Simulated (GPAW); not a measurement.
## CdS (Hawleyite): what the settings do to the optical spectrum

How far do the settings move the optical read-outs of CdS (Hawleyite)?

Method: DFT, LDA, plane-wave PAW (GPAW data sets), scalar-relativistic, RPA, optical limit, in GPAW 26.7.0.

This is a report of a sequence of runs, with most program output left out.

## (1) The starting structure

It takes space group F-43m (No. 216, cubic). Conventional cell: a = 5.833 Å, b = 5.833 Å, c = 5.833 Å, α = 90.00°, β = 90.00°, γ = 90.00°. Nearest to Cd lie 4 S at 2.53 Å. Nearest to S lie 4 Cd at 2.53 Å. Farther neighbours and most contacts between anions are not listed.

## (2) Ground state

First the ground state: is it a metal or has it a gap?

This step: DFT, LDA, plane-wave PAW (GPAW data sets), scalar-relativistic, ground state (GPAW 26.7.0).

Contents of gs.py:

```python
from ase import Atoms
from ase.dft.bandgap import bandgap
from gpaw import GPAW, PW, FermiDirac

atoms = Atoms(['Cd', 'S'],
              cell=[[0.000000000000, 2.916500000000, 2.916500000000],
                    [2.916500000000, 0.000000000000, 2.916500000000],
                    [2.916500000000, 2.916500000000, 0.000000000000]],
              scaled_positions=[[0.000000000000, 0.000000000000, 0.000000000000],
                                [0.750000000000, 0.750000000000, 0.750000000000]],
              pbc=[True, True, True])
atoms.calc = GPAW(mode=PW(500), xc='LDA', kpts={'size': (7, 7, 7), 'gamma': True},
                  occupations=FermiDirac(0.05), maxiter=150, txt='gs.txt')
print('energy (eV)', atoms.get_potential_energy())
print('Fermi level (eV)', atoms.calc.get_fermi_level())
print('valence electrons', atoms.calc.get_number_of_electrons())
print('gap (eV)', bandgap(atoms.calc, output=None)[0])
print('direct gap (eV)', bandgap(atoms.calc, direct=True, output=None)[0])
atoms.calc.write('gs.gpw')
```

Started as:

```console
OMP_NUM_THREADS=1 python gs.py
```

It took 7.5 s on 1 thread of Arm Neoverse V1, shared host; peak memory 0.16 GiB.

Numbers from this step:

```
energy                 : -7.599 eV
Fermi energy           : 3.784 eV
gap on the k-mesh      : 0.8469 eV
direct gap on the mesh : 0.8469 eV
electrons              : 18
```

There is a gap, 0.85 eV on this mesh (points off the mesh can give less), so no carriers' term is needed.

## (3) Bands for the response

At the fixed density, many empty bands are solved on the mesh of the response, since the spectrum sums over them.

This step: DFT, LDA, plane-wave PAW (GPAW data sets), scalar-relativistic, bands at fixed density (GPAW 26.7.0).

Contents of nscf.py:

```python
from ase.dft.bandgap import bandgap
from gpaw import GPAW, FermiDirac

calc = GPAW('gs.gpw').fixed_density(kpts={'size': (11, 11, 11), 'gamma': True}, nbands=41, convergence={'bands': 35},
                                    occupations=FermiDirac(0.001), txt='nscf.txt')
print('gap (eV)', bandgap(calc, output=None)[0])
print('direct gap (eV)', bandgap(calc, direct=True, output=None)[0])
print('top band over the Fermi level (eV)', min(calc.get_eigenvalues(kpt=k)[34] for k in range(len(calc.get_ibz_k_points()))) - calc.get_fermi_level())
calc.write('full.gpw', mode='all')
```

Started as:

```console
OMP_NUM_THREADS=1 python nscf.py
```

Elapsed: 96 s, on 1 thread; peak memory 0.22 GiB.

## (4) Dielectric function, RPA

Local fields let the induced charge screen the field inside the cell, which as a rule lowers ε, most along directions where the density is uneven.

This step: DFT, LDA, plane-wave PAW (GPAW data sets), scalar-relativistic, RPA, optical limit (GPAW 26.7.0).

Contents of df.py:

```python
from gpaw.response.df import DielectricFunction

df = DielectricFunction('full.gpw', frequencies={'type': 'nonlinear', 'domega0': 0.03, 'omega2': 8},
                        ecut=50,
                        eta=0.2,
                        nbands=35,
                        txt='df.txt')
for direction in ['x']:
    df.get_dielectric_function(xc='RPA', direction=direction, filename=f'df_{direction}.csv')
```

Started as:

```console
OMP_NUM_THREADS=1 python df.py
```

Run time: 11 s. Hardware: 1 thread; peak memory 0.3 GiB.

Numbers from this step:

```
electronic dielectric constant ε∞, mean over x, y and z (by symmetry where fewer were run) : 6.747
```

The Im ε, E ∥ x has structure finer than the step of the table below, so its rows give means over 1 eV, whole bins alone (the curve runs from 0 to 19.9 eV). Peaks (eV: height): 4.0: 5.32, 5.5: 6.74.

Sum at mesh points, not converged in k; values under the direct gap are tails of Lorentzian lines. The Im ε, E ∥ x by photon energy; means over each step:

```tsv
photon energy (eV)	Im ε, E ∥ x
1	1.11
2	1.96
3	3.15
4	4.55
5	4.95
6	5.83
7	4.90
8	4.62
9	2.66
10	1.69
11	1.47
12	1.24
13	0.978
14	0.944
15	0.709
16	0.553
17	0.547
18	0.502
19	0.460
```

## (5) ALDA kernel

ALDA on top of RPA lets exchange and correlation respond too.

This step: DFT, LDA, plane-wave PAW (GPAW data sets), scalar-relativistic, linear-response TDDFT with the ALDA kernel, optical limit (GPAW 26.7.0).

Edit df.py of step 4 so:

```diff
@@ -8,2 +8,2 @@
 for direction in ['x']:
-    df.get_dielectric_function(xc='RPA', direction=direction, filename=f'df_{direction}.csv')
+    df.get_dielectric_function(xc='ALDA', direction=direction, filename=f'df_{direction}.csv')
```

Started as:

```console
OMP_NUM_THREADS=1 python df.py
```

It took 12 s on 1 thread; peak memory 0.59 GiB.

This step gave:

```
electronic dielectric constant ε∞, mean over x, y and z (by symmetry where fewer were run) : 7.048
```

The Im ε has structure finer than the step of the table below, so its rows give means over 0.5 eV, whole bins alone (the curve runs from 0 to 19.9 eV). Peaks (eV: height): base run 3.98: 5.32, 5.51: 6.74; ALDA kernel 3.94: 5.75, 5.51: 7.12.

The runs together. The Im ε by photon energy; means over each step:

```tsv
photon energy (eV)	base run	ALDA kernel
0.5	0.464	0.479
1.0	1.12	1.16
1.5	1.74	1.83
2.0	1.80	1.93
2.5	2.46	2.67
3.0	2.84	3.12
3.5	4.28	4.71
4.0	4.90	5.29
4.5	4.31	4.65
5.0	4.57	4.96
5.5	6.31	6.70
6.0	5.97	6.17
6.5	4.70	4.91
7.0	4.95	5.22
7.5	5.05	5.27
8.0	4.78	4.86
8.5	3.61	3.54
9.0	2.61	2.59
9.5	2.05	2.05
10.0	1.63	1.67
10.5	1.55	1.61
11.0	1.46	1.53
11.5	1.42	1.47
12.0	1.19	1.21
12.5	1.14	1.11
13.0	0.980	0.944
13.5	0.856	0.848
14.0	0.970	0.983
14.5	0.919	0.894
15.0	0.688	0.659
15.5	0.594	0.580
16.0	0.543	0.542
16.5	0.538	0.541
17.0	0.545	0.551
17.5	0.549	0.551
18.0	0.498	0.489
18.5	0.477	0.466
19.0	0.449	0.444
19.5	0.470	0.482
```

ε∞ goes from 6.75 to 7.05, at about the same cost with the bands' step included (this step alone took 12 s, against 11 s).

## (6) Bootstrap kernel with scissors of 1.5 eV

A long-range kernel whose strength is iterated with ε.

This step: DFT, LDA, plane-wave PAW (GPAW data sets), scalar-relativistic, linear-response TDDFT with the bootstrap kernel, optical limit (GPAW 26.7.0).

Edit df.py of step 5 so:

```diff
@@ -6,4 +6,5 @@
                         nbands=35,
+                        eshift=1.5,
                         txt='df.txt')
 for direction in ['x']:
-    df.get_dielectric_function(xc='ALDA', direction=direction, filename=f'df_{direction}.csv')
+    df.get_dielectric_function(xc='Bootstrap', direction=direction, filename=f'df_{direction}.csv')
```

Started as:

```console
OMP_NUM_THREADS=1 python df.py
```

The job ended after 11 s (1 thread; peak memory 0.3 GiB).

Numbers from this step:

* electronic dielectric constant ε∞, mean over x, y and z (by symmetry where fewer were run): 5.878
* main peak of Im epsilon, first axis: 6.939 eV

The Im ε has structure finer than the step of the table below, so its rows give means over 0.5 eV, whole bins alone (the curve runs from 0 to 19.9 eV). Peaks (eV: height): base run 3.98: 5.32, 5.51: 6.74; bootstrap kernel with scissors of 1.5 eV 5.42: 6.90, 6.93: 7.78.

The runs together. Im ε against photon energy; means over each step:

```tsv
photon energy (eV)	base run	bootstrap kernel with scissors of 1.5 eV
0.5	0.464	0.0457
1.0	1.12	0.107
1.5	1.74	0.233
2.0	1.80	0.849
2.5	2.46	1.76
3.0	2.84	2.67
3.5	4.28	2.71
4.0	4.90	3.71
4.5	4.31	4.31
5.0	4.57	6.16
5.5	6.31	6.26
6.0	5.97	5.42
6.5	4.70	5.75
7.0	4.95	7.28
7.5	5.05	5.95
8.0	4.78	4.64
8.5	3.61	4.90
9.0	2.61	4.70
9.5	2.05	4.23
10.0	1.63	3.01
10.5	1.55	2.24
11.0	1.46	1.78
11.5	1.42	1.47
12.0	1.19	1.42
12.5	1.14	1.35
13.0	0.980	1.32
13.5	0.856	1.11
14.0	0.970	1.06
14.5	0.919	0.918
15.0	0.688	0.814
15.5	0.594	0.925
16.0	0.543	0.866
16.5	0.538	0.650
17.0	0.545	0.567
17.5	0.549	0.524
18.0	0.498	0.522
18.5	0.477	0.532
19.0	0.449	0.535
19.5	0.470	0.488
```

ε∞ goes from 6.75 to 5.88, at about the same cost with the bands' step included (this step alone took 11 s, against 11 s). Kernel and scissors change together here, so their effects are mixed.

## (7) Fewer bands

Against step 4, at the same geometry, the band count changes.

How many empty bands does the window need?

This step: DFT, LDA, plane-wave PAW (GPAW data sets), scalar-relativistic, RPA, optical limit (GPAW 26.7.0).

Contents of df.py:

```python
from gpaw.response.df import DielectricFunction

df = DielectricFunction('full.gpw', frequencies={'type': 'nonlinear', 'domega0': 0.03, 'omega2': 8},
                        ecut=50,
                        eta=0.2,
                        nbands=17,
                        txt='df.txt')
for direction in ['x']:
    df.get_dielectric_function(xc='RPA', direction=direction, filename=f'df_{direction}.csv')
```

Started as:

```console
OMP_NUM_THREADS=1 python df.py
```

The job ended after 5.8 s (1 thread; peak memory 0.28 GiB).

This step gave:

```
electronic dielectric constant ε∞, mean over x, y and z (by symmetry where fewer were run) : 6.660
```

The runs together. Im ε against photon energy; read off at these points:

```tsv
photon energy (eV)	base run	fewer bands
0.0	0	0
1.0	1.09	1.09
2.0	1.77	1.76
3.0	2.74	2.73
4.0	5.28	5.27
5.0	4.26	4.22
5.5	6.71	6.58
6.0	6.15	5.94
7.0	4.94	4.66
7.4	5.16	4.90
8.0	4.86	4.71
9.0	2.57	2.65
10.0	1.60	1.65
11.0	1.46	1.51
12.0	1.16	-
13.0	0.982	-
14.0	0.989	-
15.0	0.683	-
16.0	0.535	-
17.0	0.543	-
18.0	0.497	-
19.0	0.442	-
```

ε∞ goes from 6.75 to 6.66, at about the same cost with the bands' step included (this step alone took 5.8 s, against 11 s).

The most distinct maxima of the Im ε (base run) lie at 3.98 and 5.51 eV, the highest at 5.51 eV. 

## (8) Runs side by side

Times include the step that made the bands; memory is that of the last step alone.

Times are for 1 thread of Arm Neoverse V1, shared host. Results by setting:

```tsv
no.	run	electronic dielectric constant ε∞, mean over x, y and z (by symmetry where fewer were run)	time	memory (GiB)
1	dielectric function, RPA	6.747	1.8 min	0.3
2	ALDA kernel	7.048	1.8 min	0.59
3	bootstrap kernel with scissors of 1.5 eV	5.878	1.8 min	0.3
4	fewer bands	6.660	1.7 min	0.28
```

## (9) Outcome

```json
{
  "electronic dielectric constant ε∞, mean over x, y and z (by symmetry where fewer were run) (RPA)": "6.75"
}
```

What this shows: ε∞ moves most in “bootstrap kernel with scissors of 1.5 eV” (-13 %), “ALDA kernel” (+4 %) and “fewer bands” (-1 %). On the mesh the gap is 0.85 eV and the least direct gap 0.85 eV. Across the runs of step 8 the electronic dielectric constant ε∞, mean over x, y and z (by symmetry where fewer were run) runs from 5.88 (bootstrap kernel with scissors of 1.5 eV) to 7.05 (ALDA kernel). In the base spectrum excitons and phonon-assisted transitions are missing; LDA gaps are as a rule too small, which pulls the onset down and ε∞ up. Long-range and bootstrap kernels model the attraction of electron and hole only roughly. In this version of GPAW the matrix elements of the optical limit are incomplete, which can lower ε − 1 by up to a tenth where first-row anions or d states rule, and shift it by more in d metals. In the base run the sum runs over mesh points 0.17 Å⁻¹ apart with no interpolation, so peaks are partly noise of the mesh; over so small a direct gap single mesh points weigh heavily, so ε∞, n and their changes from run to run can be far off.

[Machine, clock and banner lines and Python warnings are left out of the logs.]

[Logs are printed without paths, hosts, clocks, repeated set-up lines and the standing remarks that a program may print on its own settings, such as how far it seeks lower states.]

[Hosts, paths, dates, database ids (printed as entryN), source tags and the programs' standing remarks are cut or masked in the printed files.]
